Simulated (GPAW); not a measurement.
# How CdTe absorbs and reflects light

Wanted: where CdTe starts to absorb, how strongly, and its refractive index. The cell comes from an older database entry, whose edges can differ from later determinations, mostly by under a per cent.

Program: GPAW 26.7.0. Level of theory: DFT, LDA, plane-wave PAW (GPAW data sets), scalar-relativistic, RPA, optical limit. Results are calculated unless marked as measured.

The database entry behind the starting cell differs from later determinations by our own check (an axis about 1.1 % short against later determinations), so it need not match the best structure at ambient conditions.

**1. The starting structure**

The structure is cubic, space group F-43m (No. 216). Conventional cell: a = 6.410 Å, b = 6.410 Å, c = 6.410 Å, α = 90.00°, β = 90.00°, γ = 90.00°. Nearest to Te lie 4 Cd at 2.78 Å. Cd has 4 Te at 2.78 Å nearest. Farther neighbours and most contacts between anions are not listed.

**2. Ground state**

The self-consistent density comes first; it also tells whether there is a gap, which decides the occupations and the need for a Drude term.

This step: DFT, LDA, plane-wave PAW (GPAW data sets), scalar-relativistic, ground state (GPAW 26.7.0).

Contents of gs.py:

```python
from ase import Atoms
from ase.dft.bandgap import bandgap
from gpaw import GPAW, PW, FermiDirac

atoms = Atoms(['Te', 'Cd'],
              cell=[[0.000000000000, 3.205000000000, 3.205000000000],
                    [3.205000000000, 0.000000000000, 3.205000000000],
                    [3.205000000000, 3.205000000000, 0.000000000000]],
              scaled_positions=[[0.750000000000, 0.750000000000, 0.750000000000],
                                [0.000000000000, 0.000000000000, 0.000000000000]],
              pbc=[True, True, True])
atoms.calc = GPAW(mode=PW(450), xc='LDA', kpts={'size': (6, 6, 6), 'gamma': True},
                  occupations=FermiDirac(0.05), maxiter=150, txt='gs.txt')
print('energy (eV)', atoms.get_potential_energy())
print('Fermi level (eV)', atoms.calc.get_fermi_level())
print('valence electrons', atoms.calc.get_number_of_electrons())
print('gap (eV)', bandgap(atoms.calc, output=None)[0])
print('direct gap (eV)', bandgap(atoms.calc, direct=True, output=None)[0])
atoms.calc.write('gs.gpw')
```

Command:

```console
OMP_NUM_THREADS=1 python gs.py
```

Numbers of over 12 decimals in the logs are rounded to 6 here.

Log:

```text
__  _  _
 | _ |_)|_||  |
 |__||  | ||/\| - 26.7.0

Versions:
  Python: 3.12.14
  ASE:    3.29.0
  Numpy:  2.5.5
  Scipy:  1.18.1
  Libxc:  7.0.0

Input parameters:
  mode=PW(ecut=450.000000),
  kpts=MonkhorstPack(size=(6, 6, 6), gamma=True),
  maxiter=150,
  occupations=Occupations(name='fermi-dirac', width=0.05, fixmagmom=False),
  xc=XC(name='LDA')

Diagonalizing LCAO Hamiltonian
Converting LCAO to pw mode

                      Te

       Cd

Atoms  # Å, Bohr magnetons
|   | symbol |        x |        y |        z |    initial magnetic moments |
| 0 |     Te | 4.807500 | 4.807500 | 4.807500 | ( 0.0000,  0.0000,  0.0000) |
| 1 |     Cd | 0.000000 | 0.000000 | 0.000000 | ( 0.0000,  0.0000,  0.0000) |

Unit cell  # Å
| periodic |        x |        y |        z |  lengths |    angles |
|      yes | 0.000000 | 3.205000 | 3.205000 | 4.532554 | 60.000000 |
|      yes | 3.205000 | 0.000000 | 3.205000 | 4.532554 | 60.000000 |
|      yes | 3.205000 | 3.205000 | 0.000000 | 4.532554 | 60.000000 |

Number of symmetries: 24
Symmetry operations  # r_c * U_cc + t_c -> r_c
|    | kind |            matrix            |
|  0 |  E   |  1, 0, 0,  0, 1, 0,  0, 0, 1 |
|  1 |  σ   |  1, 0, 0,  0, 0, 1,  0, 1, 0 |
|  2 |  σ   |  1, 0,-1,  0, 1,-1,  0, 0,-1 |
|  3 |  C3  |  1, 0,-1,  0, 0,-1,  0, 1,-1 |
|  4 |  C3  |  1,-1, 0,  0,-1, 1,  0,-1, 0 |
|  5 |  σ   |  1,-1, 0,  0,-1, 0,  0,-1, 1 |
|  6 |  σ   |  0, 1, 0,  1, 0, 0,  0, 0, 1 |
|  7 |  C3  |  0, 1, 0,  0, 0, 1,  1, 0, 0 |
|  8 |  C2  |  0, 1,-1,  1, 0,-1,  0, 0,-1 |
|  9 |  S4  |  0, 1,-1,  0, 0,-1,  1, 0,-1 |
| 10 |  C3  |  0, 0, 1,  1, 0, 0,  0, 1, 0 |
| 11 |  σ   |  0, 0, 1,  0, 1, 0,  1, 0, 0 |
| 12 |  S4  |  0, 0,-1,  1, 0,-1,  0, 1,-1 |
| 13 |  C3  |  0, 0,-1,  0, 1,-1,  1, 0,-1 |
| 14 |  S4  |  0,-1, 1,  1,-1, 0,  0,-1, 0 |
| 15 |  C2  |  0,-1, 1,  0,-1, 0,  1,-1, 0 |
| 16 |  C3  |  0,-1, 0,  1,-1, 0,  0,-1, 1 |
| 17 |  S4  |  0,-1, 0,  0,-1, 1,  1,-1, 0 |
| 18 |  S4  | -1, 1, 0, -1, 0, 1, -1, 0, 0 |
| 19 |  C3  | -1, 1, 0, -1, 0, 0, -1, 0, 1 |
| 20 |  C3  | -1, 0, 1, -1, 1, 0, -1, 0, 0 |
| 21 |  S4  | -1, 0, 1, -1, 0, 0, -1, 1, 0 |
| 22 |  σ   | -1, 0, 0, -1, 1, 0, -1, 0, 1 |
| 23 |  C2  | -1, 0, 0, -1, 0, 1, -1, 1, 0 |

BZ-sampling:
  Number of BZ points: 216
  Number of IBZ points: 16

  Monkhorst-Pack size: [6, 6, 6]
  Monkhorst-Pack shift: [0.083333, 0.083333, 0.083333]

K-points  # in reciprocal-cell coordinates
|     |                                coordinates |     weight |
|   0 | (  0.00000000,   0.00000000,   0.00000000) | 0.00462963 |
|   1 | (  0.16666667,   0.16666667,   0.00000000) | 0.02777778 |
|   2 | (  0.16666667,   0.16666667,   0.16666667) | 0.03703704 |
|   3 | (  0.33333333,   0.16666667,   0.16666667) | 0.05555556 |
|   4 | (  0.33333333,   0.33333333,  -0.33333333) | 0.05555556 |
|   5 | (  0.33333333,   0.33333333,   0.00000000) | 0.02777778 |
|   6 | (  0.33333333,   0.33333333,   0.16666667) | 0.11111111 |
|   7 | (  0.33333333,   0.33333333,   0.33333333) | 0.03703704 |
|   8 | (  0.50000000,   0.33333333,  -0.33333333) | 0.11111111 |
|   9 | (  0.50000000,   0.33333333,  -0.16666667) | 0.05555556 |
| ... |                                            |            |
|  15 | (  0.50000000,   0.50000000,   0.50000000) | 0.01851852 |

Plane wave coefficients: 1458
Cutoff: 450.000000 eV

Spin-components: 1 (collinear spins)
Bands:           13
Projectors:      11
Spin-degeneracy: 2
Datatype:        complex128

Parallelization:
  kpt:    1
  domain: 1
  band:   1

Density:
  Valence electrons: 18.0
  Components: 1
  Grid points: [24 24 24]
  Charge: 0.0  # |e|

Potential:
  Grid points: [24 24 24]

species:
  Te:
    name:    Tellurium
    id:
    Z:       52.0
    valence: 6
    core:    46
    charge:  0.0  # [|e|]
    compensation charges:
      type: gauss
      rc: 0.36  # [Å]
      lmax: 2
    cutoffs:
      filter: 2.09  # [Å]
      core: 3.17  # [Å]
    projectors
    | kind |    occ | energy [eV] | rcut [Å] |
    |   5s |  2.000 |     -15.337 |    1.180 |
    |   5p |  4.000 |      -6.113 |    1.196 |
    |    s |        |      11.875 |    1.180 |
    |    p |        |      21.098 |    1.196 |
    |    d |        |       0.000 |    1.238 |

    Using partial waves for Te as LCAO basis

  Cd:
    name:    Cadmium
    id:
    Z:       48.0
    valence: 12
    core:    36
    charge:  0.0  # [|e|]
    compensation charges:
      type: gauss
      rc: 0.38  # [Å]
      lmax: 2
    cutoffs:
      filter: 2.12  # [Å]
      core: 2.62  # [Å]
    projectors
    | kind |    occ | energy [eV] | rcut [Å] |
    |   5s |  2.000 |      -5.950 |    1.191 |
    |   5p |  0.000 |      -1.328 |    1.228 |
    |   4d | 10.000 |     -11.904 |    1.164 |
    |    s |        |      21.261 |    1.191 |
    |    p |        |      25.883 |    1.228 |
    |    d |        |      15.307 |    1.164 |

    Using partial waves for Cd as LCAO basis

Reference energy: -336673.462795  # eV

eigensolver:
  PPCG
  Converge bands: occupied
  niter=2

density mixing:
  MSR1-Mixer
  Pratt-step length: 0.05
  Maximum mixing coefficient: 0.75
  Old densities: 10
  SVD Regularization: 0.005
  Good broyden scale: 1.0
  Trust region scale: 1.0
  Backstep threshold: 4.0
  History deletion threshold: 6.0
  Fourier metric: weight=20.0, sigma=0.015

occupation numbers:
  Fermi-Dirac:
    width: 0.0500  # eV

poisson solver:
  ecut: 3600.000000  # eV

xc functional:
  name: None

convergence criteria:
- Maximum [total energy] change in last 3 cyles: 0.0005 eV / valence electron
- Maximum integral of absolute [dens]ity change: 0.0001 electrons / valence electron
- Maximum integral of absolute [eigenst]ate change: 4e-08 eV^2 / valence electron
maximum number of iterations: 150

SCF iterations
|iter     |      energy | eigst |  dens |
|iter:   1||   -6.524414 | -0.34 |       |
|iter:   2||   -6.481375 | -2.32 | -1.28 |
|iter:   3||   -6.306264 | -1.43 | -1.32 |
|iter:   4||   -6.298122 | -3.01 | -1.76 |
|iter:   5||   -6.296820 | -3.58 | -2.21 |
|iter:   6||   -6.296811c| -5.09 | -2.89 |
|iter:   7||   -6.296812c| -6.48 | -3.57 |
|iter:   8||   -6.296812c| -7.58c| -4.20c|

Converged in 8 steps
SCF loop duration: 4.101 s (0.513 s/step)
Energy contributions relative to reference atoms: (reference = -336673.462795)

Energy contributions:
  Kinetic:          17.532628
  Coulomb:         -15.925272
  Zero:              0.244046
  External:          0.000000
  Xc:               -8.148200
  Entropy:          -0.000027
  Spinorbit:         0.000000
  ----------------------------
  Free energy:      -6.296825
  Extrapolated:     -6.296812

dipole moment: (-16.657093, -16.657093, -16.657093)  # |e|*Ang

Fermi level: 4.110
Eigenvalues  # (at kpt = [0.000, 0.000, 0.000])
| band index |      eig [eV] | occ [0-2] |
|          0 |        -7.681 |     2.000 |
|          1 |        -4.573 |     2.000 |
|          2 |        -4.573 |     2.000 |
|          3 |        -4.573 |     2.000 |
|          4 |        -4.280 |     2.000 |
|          5 |        -4.280 |     2.000 |
|          6 |         3.777 |     1.997 |
|          7 |         3.777 |     1.997 |
|          8 |         3.777 |     1.997 |
|          9 |         4.385 |     0.008 |
|         10 |         8.267 |     0.000 |
|         11 |         8.267 |     0.000 |
|         12 |         8.267 |     0.000 |

Gap: 0.608 eV
Transition (v -> c):
  (s=0, k=0, n=8, [0.00, 0.00, 0.00]) -> (s=0, k=0, n=9, [0.00, 0.00, 0.00])
No difference between direct/indirect transitions

--- standard output ---
energy (eV) -6.296812
Fermi level (eV) 4.109931
valence electrons 18.0
gap (eV) 0.608016
direct gap (eV) 0.608016
```

Elapsed: 5.2 s, on 1 thread of Arm Neoverse V2, shared host; peak memory 0.14 GiB.

Read-outs, printed or worked out from the files:

```
energy                 : -6.297 eV
Fermi energy           : 4.110 eV
gap on the k-mesh      : 0.6080 eV
direct gap on the mesh : 0.6080 eV
electrons              : 18
```

There is a gap, 0.61 eV on this mesh (points off the mesh can give less), so no carriers' term is needed.

**3. Bands for the response**

At the fixed density, many empty bands are solved on the mesh of the response, since the spectrum sums over them.

This step: DFT, LDA, plane-wave PAW (GPAW data sets), scalar-relativistic, bands at fixed density (GPAW 26.7.0).

Contents of nscf.py:

```python
from ase.dft.bandgap import bandgap
from gpaw import GPAW, FermiDirac

calc = GPAW('gs.gpw').fixed_density(kpts={'size': (12, 12, 12), 'gamma': True}, nbands=48, convergence={'bands': 42},
                                    occupations=FermiDirac(0.001), txt='nscf.txt')
print('gap (eV)', bandgap(calc, output=None)[0])
print('direct gap (eV)', bandgap(calc, direct=True, output=None)[0])
print('top band over the Fermi level (eV)', min(calc.get_eigenvalues(kpt=k)[41] for k in range(len(calc.get_ibz_k_points()))) - calc.get_fermi_level())
calc.write('full.gpw', mode='all')
```

Command:

```console
OMP_NUM_THREADS=1 python nscf.py
```

Log:

```text
Diagonalizing LCAO Hamiltonian
Converting LCAO to pw mode
convergence criteria:
- Maximum integral of absolute [eigenst]ate change: 4e-08 eV^2 / valence electron
maximum number of iterations: 150

SCF iterations
|iter     |      energy | eigst |  dens |
|iter:   1||             | +3.67 |       |
|iter:   2||             | +2.31 |       |
|iter:   3||             | +1.36 |       |
|iter:   4||             | +0.33 |       |
|iter:   5||             | -0.56 |       |
|iter:   6||             | -1.38 |       |
|iter:   7||             | -2.11 |       |
|iter:   8||             | -2.83 |       |
|iter:   9||             | -3.54 |       |
|iter:  10||             | -4.27 |       |
|iter:  11||             | -5.00 |       |
|iter:  12||             | -5.72 |       |
|iter:  13||             | -6.40 |       |
|iter:  14||             | -7.02 |       |
|iter:  15||             | -7.50c|       |
SCF steps: 15
  __  _  _
 | _ |_)|_||  |
 |__||  | ||/\| - 26.7.0

Versions:
  Python: 3.12.14
  ASE:    3.29.0
  Numpy:  2.5.5
  Scipy:  1.18.1
  Libxc:  7.0.0

Input parameters:
  mode=PW(ecut=450.000000),
  convergence={'bands': 42},
  gpts=array([24, 24, 24]),
  kpts=MonkhorstPack(size=(12, 12, 12), gamma=True),
  maxiter=150,
  nbands=48,
  occupations=Occupations(name='fermi-dirac', width=0.001, fixmagmom=False),
  parallel={},
  xc=XC(name='LDA')

--- standard output ---
gap (eV) 0.608016
direct gap (eV) 0.608016
top band over the Fermi level (eV) 29.976780
```

Elapsed: 2.1 min, on 1 thread; peak memory 0.25 GiB.

**4. Dielectric function, RPA**

Transitions between filled and empty bands, summed over the zone, give the optical response, so mesh, band count and broadening shape it.

The induced potential is part of this response.

This step: DFT, LDA, plane-wave PAW (GPAW data sets), scalar-relativistic, RPA, optical limit (GPAW 26.7.0).

Contents of df.py:

```python
from gpaw.response.df import DielectricFunction

df = DielectricFunction('full.gpw', frequencies={'type': 'nonlinear', 'domega0': 0.03, 'omega2': 8},
                        ecut=50,
                        eta=0.15,
                        nbands=42,
                        txt='df.txt')
for direction in ['x']:
    df.get_dielectric_function(xc='RPA', direction=direction, filename=f'df_{direction}.csv')
```

Command:

```console
OMP_NUM_THREADS=1 python df.py
```

Log:

```text
Using integrator: PointIntegrator
NonLinearFrequencyDescriptor(from 0.000 to 44.848 eV, 451 points)
Nonperiodic BCs:  [False False False]
Using integrator: PointIntegrator
NonLinearFrequencyDescriptor(from 0.000 to 44.848 eV, 451 points)
Nonperiodic BCs:  [False False False]

Calculating chi0 body with:
    Ground state adapter containing:
    Number of spins: 1
    Number of kpoints: 1728
    Number of irreducible kpoints: 72
    Number of completely occupied states: 9
    Number of partially occupied states: 9

    Linear response parametrization:
    q_c: [0.0, 0.0, 0.0]
    Number of frequency points: 451
    Planewave cutoff: 50.0
    Number of bands: 42
    Number of planewaves: 59
    Broadening (eta): 0.15

Integrating chi0 body.

Symmetries of q_c:
    Direct symmetries (Uq -> q): 24
    Indirect symmetries (TUq -> q): 24
In total 48 allowed symmetries.

72 groups of equivalent kpoints. 95.833333% reduction.

Integral kind: spectral function

Calculating chi0 optical extensions with:
    Ground state adapter containing:
    Number of spins: 1
    Number of kpoints: 1728
    Number of irreducible kpoints: 72
    Number of completely occupied states: 9
    Number of partially occupied states: 9

    Linear response parametrization:
    Number of frequency points: 451
    Planewave cutoff: 50.0
    Number of bands: 42
    Number of planewaves: 59
    Broadening (eta): 0.15
Integrating chi0 head and wings.

Symmetries of q_c:
    Direct symmetries (Uq -> q): 24
    Indirect symmetries (TUq -> q): 24
In total 48 allowed symmetries.

72 groups of equivalent kpoints. 95.833333% reduction.

Integral kind: spectral function wings
```

Run time: 15 s. Hardware: 1 thread; peak memory 0.3 GiB.

Numbers from this step:

```
electronic dielectric constant ε∞, mean over x, y and z (by symmetry where fewer were run) : 9.562
centre of weight of the strongest loss peak in the window                                  : 14.13 eV
```

Some rows of df_x.csv (energy; Re and Im without local fields; Re and Im with them):

```text
0.000000, 10.546850, 0.000000, 9.562159, 0.000000
0.651243, 9.467431, 2.552569, 8.448215, 2.542378
1.347938, 9.809014, 2.867804, 8.676562, 2.788191
2.095014, 11.477913, 3.685953, 10.040137, 3.375075
2.898142, 8.973765, 9.058669, 7.778991, 8.104604
3.763875, 7.447712, 7.722986, 5.697764, 6.432543
4.699832, 1.109335, 12.500552, 1.671919, 10.088840
5.714917, -0.280622, 8.421309, 0.468421, 6.004761
6.819608, -2.933763, 4.450143, -1.817826, 4.126908
8.026317, -1.888223, 2.004391, -1.486483, 1.982298
9.349861, -1.119448, 1.386657, -0.739666, 1.389910
10.808071, -0.494544, 0.950263, -0.241528, 0.924013
12.422601, -0.019672, 0.661013, 0.070748, 0.637076
14.220012, -0.050587, 0.544764, 0.153675, 0.591476
16.233242, 0.267642, 0.425479, 0.360514, 0.472983
18.503643, 0.450323, 0.335237, 0.551392, 0.374176
21.083856, 0.487930, 0.243229, 0.584368, 0.304338
24.041937, 0.598664, 0.211249, 0.655082, 0.247368
27.467452, 0.673701, 0.173734, 0.700647, 0.231388
```

The Im ε, E ∥ x has structure finer than the step of the table below, so its rows give means over 1 eV, whole bins alone (the curve runs from 0 to 29.9 eV). Peaks (eV: height): 0.6: 2.69, 3.0: 8.28, 4.4: 13.2, 6.0: 7.01.

Sum at mesh points, not converged in k; values under the direct gap are tails of Lorentzian lines. Table of Im ε, E ∥ x by photon energy; means over each step:

```tsv
photon energy (eV)	Im ε, E ∥ x
1	1.87
2	3.81
3	6.89
4	8.28
5	8.24
6	5.99
7	3.70
8	2.30
9	1.45
10	1.09
11	0.950
12	0.734
13	0.683
14	0.609
15	0.465
16	0.447
17	0.366
18	0.359
19	0.370
20	0.363
21	0.317
22	0.298
23	0.271
24	0.247
25	0.243
26	0.225
27	0.235
28	0.220
29	0.186
```

Sum at mesh points, not converged in k. Table of reflectivity at normal incidence, E ∥ x by photon energy; read off at these points:

```tsv
photon energy (eV)	reflectivity at normal incidence, E ∥ x (%)
0.0	26.1
1.0	25.2
2.0	28.0
3.0	32.5
4.0	29.0
4.5	43.1
5.0	46.4
6.0	38.9
6.4	43.7
7.0	41.5
8.0	43.2
8.5	43.2
9.0	34.6
10.0	34.8
11.0	21.9
12.0	21.4
13.0	13.9
14.0	12.1
15.0	10.6
16.0	5.92
17.0	5.15
18.0	3.05
19.0	2.97
20.0	3.16
21.0	2.65
22.0	2.15
23.0	2.04
24.0	1.62
25.0	1.51
26.0	1.19
27.0	1.27
28.0	1.28
29.0	1.17
```

The Im ε, E ∥ x has structure finer than the step of the table below, so its rows give means over 1 eV, whole bins alone (the curve runs from 0 to 29.9 eV). Peaks (eV: height): without local fields 2.9: 9.18, 4.4: 16.8, 5.9: 8.87; with local fields 0.6: 2.69, 3.0: 8.28, 4.4: 13.2, 6.0: 7.01.

Sum at mesh points, not converged in k; values under the direct gap are tails of Lorentzian lines. The Im ε, E ∥ x by photon energy; means over each step:

```tsv
photon energy (eV)	without local fields	with local fields
1	1.92	1.87
2	4.14	3.81
3	7.66	6.89
4	10.5	8.28
5	9.77	8.24
6	7.36	5.99
7	3.95	3.70
8	2.21	2.30
9	1.48	1.45
10	1.10	1.09
11	0.944	0.950
12	0.689	0.734
13	0.725	0.683
14	0.628	0.609
15	0.436	0.465
16	0.440	0.447
17	0.365	0.366
18	0.345	0.359
19	0.345	0.370
20	0.330	0.363
21	0.257	0.317
22	0.239	0.298
23	0.228	0.271
24	0.209	0.247
25	0.187	0.243
26	0.165	0.225
27	0.167	0.235
28	0.158	0.220
29	0.144	0.186
```

Sum at mesh points, not converged in k; values under the direct gap are tails of Lorentzian lines. The loss function −Im 1/ε at q → 0, E ∥ x by energy loss; read off at these points:

```tsv
energy loss (eV)	loss function −Im 1/ε at q → 0, E ∥ x
0.0	0
1.0	0.0123
2.0	0.0307
3.0	0.0763
4.0	0.0798
5.0	0.106
6.0	0.141
7.0	0.215
8.0	0.311
9.0	0.516
10.0	0.717
11.0	1.03
12.0	1.39
12.4	1.55
13.0	1.45
14.0	1.46
15.0	1.67
15.1	1.73
16.0	1.15
16.3	1.35
17.0	1.14
18.0	0.805
19.0	0.792
20.0	0.823
21.0	0.723
22.0	0.633
23.0	0.592
24.0	0.508
25.0	0.492
26.0	0.412
27.0	0.432
28.0	0.424
29.0	0.364
```

At chosen wavelengths:

```tsv
wavelength (nm)	n	k	R (%)	1/α
1550	2.85	0.231	23.4	536 nm
800	3.02	0.326	25.8	195 nm
633	3.15	0.496	27.9	102 nm
450	3.15	1.053	31.3	34 nm
308	2.80	1.165	29.1	21 nm
248	1.85	2.386	46.4	8.3 nm
193	1.25	1.959	43.8	7.8 nm
```

Below the direct gap, k and the depth come from the tails of the Lorentzian lines, not from transitions.

Rows near the edge hang on the gap, which this functional as a rule makes too small, and phonon-assisted absorption is left out.

**5. Outcome**

```json
{
  "electronic dielectric constant ε∞, mean over x, y and z (by symmetry where fewer were run) (RPA)": "9.56",
  "centre of weight of the strongest loss peak in the window, first axis": "14.1 eV"
}
```

What this shows: At this level (LDA, RPA) CdTe has ε∞ = 9.56 and n = 2.85 at 1550 nm. On the mesh the gap is 0.61 eV and the least direct gap 0.61 eV. Local fields change the static value along x from 10.55 to 9.56 (-9 %). Excitons and phonon-assisted transitions are missing; LDA gaps are as a rule too small, which pulls the onset down and ε∞ up. Spin-orbit coupling is left out although heavy atoms are present. The curves end at 30 eV, about where the summed bands run out. In this version of GPAW the matrix elements of the optical limit are incomplete, which can lower ε − 1 by up to a tenth where first-row anions or d states rule, and shift it by more in d metals. The sum runs over mesh points 0.14 Å⁻¹ apart with no interpolation, so peaks are partly noise of the mesh; over so small a direct gap single mesh points weigh heavily, so ε∞, n and their changes from run to run can be far off.

[Machine, clock and banner lines and Python warnings are left out of the logs.]

[Logs are printed without paths, hosts, clocks, repeated set-up lines and the standing remarks that a program may print on its own settings, such as how far it seeks lower states.]

[Hosts, paths, dates, database ids (printed as entryN), source tags and the programs' standing remarks are cut or masked in the printed files.]
